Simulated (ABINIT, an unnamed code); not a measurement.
# Quasiparticle gap of LiF (P6_3mc) in ABINIT, part 3 of 3

Aim: the G0W0 gap of LiF (P6_3mc) on LDA, step by step.

ABINIT 10.8.3.22 (patched build); LDA and many-body steps on it, plane waves. Known limits of the many-body steps: not at the basis limit; coarse k mesh.

So far. Step 3 (Bands along the symmetry lines): The gap is 7.629 eV, as in the run before at this level. Step 4 (Empty states on the mesh, 3×3×2 mesh, 79 bands): On this mesh the gap is 7.629 eV.

### Step 5. Screening, 3×3×2 mesh, 73 bands, screening to 176.9 eV

The RPA dielectric matrix is built and inverted for each q.

This step: RPA screening on LDA, plane waves, norm-conserving pseudopotentials.

run.abi

```
acell 3*1.0 Angstrom
rprim 
  3.060939817494 -0.000000000024 0.000000000000
  -1.530469908727 2.650851641417 0.000000000000
  0.000000000000 0.000000000000 4.807324570000
ntypat 2
znucl 3 9
natom 4
typat 1 1 2 2
xred 
  0.333333333333 0.666666666667 0.381154260000
  0.666666666667 0.333333333333 0.881154260000
  0.333333333333 0.666666666667 0.993843740000
  0.666666666667 0.333333333333 0.493843740000
pp_dirpath "pseudos"
pseudos "Li.upf, F.upf"
ecut 36
ngkpt 3 3 2
nshiftk 1
shiftk 0 0 0
kptopt 1
chksymbreak 0
istwfk *1
occopt 1
irdwfk 1
optdriver 3
nband 73
ecuteps 6.5
inclvkb 2
awtr 1
symchi 1
indata_prefix "in"
outdata_prefix "out"
tmpdata_prefix "tmp"
```

Command:

```console
$ abinit run.abi > log
```

Numbers of over 12 decimals in the logs are rounded to 6 here.

What it wrote:

```text
.Version 10.8.3.22 of ABINIT. v10.8.2 released Aug 2026.

 Symmetries : space group P6_3 m c (#186); Bravais hP (primitive hexag.)
[... echo of the input left out ...]
== DATASET  1 ==================================================================
-   mpi_nproc: 1, omp_nthreads: -1 (-1 if OMP is not activated)

--- !DatasetInfo
iteration_state: {dtset: 1, }
dimensions: {natom: 4, nkpt: 6, mband: 73, nsppol: 1, nspinor: 1, nspden: 1, mpw: 2730, }
cutoff_energies: {ecut:  36.0, pawecutdg:  -1.0, }
electrons: {nelect:   2.00000000E+01, charge:   0.00000000E+00, occopt:   1.00000000E+00, tsmear:   1.00000000E-02, }

 SCREENING: Calculation of the susceptibility and dielectric matrices

 Based on a program developped by R.W. Godby, V. Olevano, G. Onida, and L. Reining.
 Incorporated in ABINIT by V. Olevano, G.-M. Rignanese, and M. Torrent.
.Using double precision arithmetic ; gwpc =  8

[... cell and pseudopotentials left out ...]
--------------------------------------------------------------------------------

 ==== K-mesh for the wavefunctions ====
 Number of points in the irreducible wedge :     6
[... list of points left out ...]
 Together with 12 symmetry operations and time-reversal symmetry
 yields    18 points in the full Brillouin Zone.

 ==== Q-mesh for the screening function ====
 Number of points in the irreducible wedge :     6
[... list of points left out ...]
 Together with 12 symmetry operations and time-reversal symmetry
 yields    18 points in the full Brillouin Zone.

 setmesh: FFT mesh size selected  =    20x   20x   36
          total number of points  =        14400

 vcoul_init : cutoff-mode = AUXILIARY_FUNCTION
 q-points for optical limit:   1
     1)      0.000010    0.000020    0.000030

- screening: taking advantage of time-reversal symmetry
- Maximum band index for partially occupied states nbvw = 10
- Remaining bands to be divided among processors   nbcw = 63
- Number of bands treated by each node ~63

 Number of electrons calculated from density =   20.0000; Expected =   20.0000
 average of density, n =  0.075978
 r_s =    1.4647
 omega_plasma =   26.5889 [eV]

 calculating chi0 at frequencies [eV] :
  1    0.000000E+00    0.000000E+00
  2    0.000000E+00    2.658891E+01

--------------------------------------------------------------------------------
  q-point number  1        q = ( 0.000000, 0.000000, 0.000000) [r.l.u.]
--------------------------------------------------------------------------------
[... chi0 elements left out ...]
 For q-point:  0.000010 0.000020 0.000030
  dielectric constant =   1.8656
  dielectric constant without local fields =   1.9724

  Average fulfillment of the sum rule on Im[epsilon] for q-point    1 :     56.48  [%]
[... wings left out ...]
  q-point number  2        q = ( 0.333333, 0.000000, 0.000000) [r.l.u.]
--------------------------------------------------------------------------------
[... chi0 elements left out ...]
  Average fulfillment of the sum rule on Im[epsilon] for q-point    2 :     62.94  [%]

 [... 4 further q-points ...]
```

This step gave:

- ε∞ with local fields, on this mesh, along the program's q direction: 1.866
- the same without local fields: 1.972
- plasma frequency: 26.59 eV
- plane waves in the screening matrix: 221

Local fields lower ε∞ by 5 %. On a Γ-centred mesh this coarse the value itself is usually too large, while a short band sum pulls it down.

### Step 6. Self-energy, 3×3×2 mesh, 73 bands, screening to 176.9 eV

The self-energy is evaluated for the states that the input lists, and the levels follow from it, in one-shot runs by the linearised quasiparticle equation.

This step: G0W0 on LDA, plane waves, norm-conserving pseudopotentials.

run.abi: that of step 5 with these lines changed.

```diff
@@ -25,8 +25,15 @@
 irdwfk 1
-optdriver 3
+optdriver 4
 nband 73
+gwcalctyp 0
+ecutsigx 36
+symsigma 1
+nkptgw 1
+kptgw 
+  0.0000000000 0.0000000000 0.0000000000
+bdgw 
+  8 12
 ecuteps 6.5
-inclvkb 2
-awtr 1
-symchi 1
+irdscr 1
+ppmodel 1
 indata_prefix "in"
```

Command:

```console
$ abinit run.abi > log
```

What it wrote:

```text
.Version 10.8.3.22 of ABINIT. v10.8.2 released Aug 2026.

 Symmetries : space group P6_3 m c (#186); Bravais hP (primitive hexag.)
[... echo of the input left out ...]
== DATASET  1 ==================================================================
-   mpi_nproc: 1, omp_nthreads: -1 (-1 if OMP is not activated)

--- !DatasetInfo
iteration_state: {dtset: 1, }
dimensions: {natom: 4, nkpt: 6, mband: 73, nsppol: 1, nspinor: 1, nspden: 1, mpw: 2730, }
cutoff_energies: {ecut:  36.0, pawecutdg:  -1.0, }
electrons: {nelect:   2.00000000E+01, charge:   0.00000000E+00, occopt:   1.00000000E+00, tsmear:   1.00000000E-02, }

 SIGMA: Calculation of the GW corrections

 Based on a program developped by R.W. Godby, V. Olevano, G. Onida, and L. Reining.
 Incorporated in ABINIT by V. Olevano, G.-M. Rignanese, and M. Torrent.
.Using double precision arithmetic ; gwpc =  8

[... cell and pseudopotentials left out ...]
--------------------------------------------------------------------------------

 ==== K-mesh for the wavefunctions ====
 Number of points in the irreducible wedge :     6
[... list of points left out ...]
 Together with 12 symmetry operations and time-reversal symmetry
 yields    18 points in the full Brillouin Zone.

 ==== Q-mesh for screening function ====
 Number of points in the irreducible wedge :     6
[... list of points left out ...]
 Together with 12 symmetry operations and time-reversal symmetry
 yields    18 points in the full Brillouin Zone.

 vcoul_init : cutoff-mode = AUXILIARY_FUNCTION
 q-points for optical limit:   1
     1)      0.000010    0.000020    0.000030
 setmesh: FFT mesh size selected  =    27x   27x   50
          total number of points  =        36450

 Number of electrons calculated from density =   20.0000; Expected =   20.0000
 average of density, n =  0.075978
 r_s =    1.4647
 omega_plasma =   26.5889 [eV]

 === KS Band Gaps ===
  >>>> For spin  1
   Minimum direct gap =   7.6288 [eV], located at k-point      :   0.0000  0.0000  0.0000
   Fundamental gap    =   7.6288 [eV], Top of valence bands at :   0.0000  0.0000  0.0000
                                       Bottom of conduction at :   0.0000  0.0000  0.0000
 SIGMA fundamental parameters:
 PLASMON POLE MODEL  1
 number of plane-waves for SigmaX                 2719
 number of plane-waves for SigmaC and W            221
 number of plane-waves for wavefunctions          2719
 number of bands                                    73
 number of independent spin polarizations            1
 number of spinorial components                      1
 number of k-points in IBZ                           6
 number of q-points in IBZ                           6
 number of symmetry operations                      12
 number of k-points in BZ                           18
 number of q-points in BZ                           18
 number of frequencies for dSigma/dE                 9
 frequency step for dSigma/dE [eV]                0.25
 number of omega for Sigma on real axis              0
 max omega for Sigma on real axis  [eV]           0.00
 zcut for avoiding poles [eV]                     0.10

 EPSILON^-1 parameters (SCR file):
 dimension of the eps^-1 matrix on file            221
 dimension of the eps^-1 matrix used               221
 number of plane-waves for wavefunctions          2719
 number of bands                                    73
 number of q-points in IBZ                           6
 number of frequencies                               2
 number of real frequencies                          1
 number of imag frequencies                          1

 matrix elements of self-energy operator (all in [eV])

 Perturbative Calculation

--- !SelfEnergy_ee
iteration_state: {dtset: 1, }
kpoint     : [   0.000,    0.000,    0.000, ]
spin       : 1
KS_gap     :    7.629
QP_gap     :   12.167
Delta_QP_KS:    4.538
data: !SigmaeeData |
     Band     E0 <VxcDFT>   SigX SigC(E0)      Z dSigC/dE  Sig(E)    E-E0       E
        8  -2.904 -22.386 -30.091   4.674   0.825  -0.212 -24.887  -2.501  -5.404
        9  -2.904 -22.386 -30.091   4.674   0.825  -0.212 -24.887  -2.501  -5.404
       10  -2.751 -22.530 -30.170   4.668   0.825  -0.212 -24.981  -2.452  -5.203
       11   4.878  -9.847  -4.920  -2.605   0.898  -0.113  -7.761   2.086   6.964
       12   9.090 -12.247  -6.707  -2.524   0.884  -0.131  -9.581   2.665  11.755

== END DATASET(S) ==============================================================
================================================================================

 -outvars: echo values of variables after computation  --------
           etotal      0.0000000000E+00
            nband          73
             nkpt           6
          spgroup         186
 [... the other variables as echoed above ...]

 Calculation completed.
```

This step gave:

| Quantity | Value |
| --- | --- |
| G0W0 gap on the points computed | 12.17 eV |
| starting gap on the mesh | 7.629 eV |
| k of the valence top | 0, 0, 0 |
| k of the conduction bottom | 0, 0, 0 |
| Z at the valence top | 0.825 |
| Z at the conduction bottom | 0.898 |
| least direct G0W0 gap on the computed points | 12.17 eV |

The gap on the mesh goes from 7.63 eV to 12.17 eV, a correction of +4.54 eV.

Limits: finite bands, cutoff and mesh; coarse k mesh. v1 is the top filled band, c1 the lowest empty one. The levels before and after the correction (eV, zero at the valence-band top of each column):

```
           conduction bottom  valence top
Kohn-Sham               7.63         0.00
     G0W0              12.17         0.00
```

|  | level | energy (eV) |
| --- | --- | --- |
| Kohn-Sham | Γ v3-v2 | -0.153 |
| Kohn-Sham | Γ v1 | 0.000 |
| Kohn-Sham | Γ c1 | 7.629 |
| Kohn-Sham | Γ c2 | 11.841 |
| G0W0 | Γ v3-v2 | -0.201 |
| G0W0 | Γ v1 | 0.000 |
| G0W0 | Γ c1 | 12.167 |
| G0W0 | Γ c2 | 16.958 |

### Step 8. Outcome

```
LDA gap              : 7.63 eV, direct
G0W0 gap on the mesh : 12.17 eV
GW settings          : 3×3×2 mesh, 73 bands, screening to 176.9 eV, Godby-Needs plasmon pole
known limits         : not at the basis limit; coarse k mesh
```

What this shows: G0W0 moves the gap on the mesh from 7.63 eV to 12.17 eV (+4.54 eV), with Z of 0.82 and 0.90 at the edges. Local fields lower the RPA ε∞ on this mesh from 1.97 to 1.87; a Γ-centred mesh this coarse tends to raise both, most where the direct gap is narrow, while a short band sum lowers them. Only 1 of the mesh's irreducible points was corrected, so a valley elsewhere could overtake. The dearest step here is «bands along the symmetry lines». Bands and cutoff are finite, so the gap is not at the basis limit. The miss can reach some tenths of an eV and take either sign; the mesh is an error of its own. In the G0W0 run levels were corrected at 1 k point alone, so a gap called «on the mesh» is the least over those, and an edge elsewhere would be missed. The 3×3×2 mesh is coarse for this cell, which bears on the long-range parts of exchange and screening.

[Paths, hosts, dates, memory and timing lines, banners, echoed tables and standing remarks are left out of the program output.]

[Logs are printed without paths, hosts, clocks, repeated set-up lines and the standing remarks that a program may print on its own settings, such as how far it seeks lower states.]

[Runs of the session that timed out or met a known fault of the program may be left out.]

[Hosts, paths, dates, database ids (printed as entryN), source tags and the programs' standing remarks are cut or masked in the printed files.]

[G0W0 gaps are taken among the corrected bands and points alone; a level outside them can change the order at an edge.]

[Where the unnamed code stands beside ABINIT at settings called matched, ABINIT's density can come from a denser mesh and the files from another edition; pairs whose starting gaps differed by over 0.03 eV were left out, so agreement reads better than it is.]
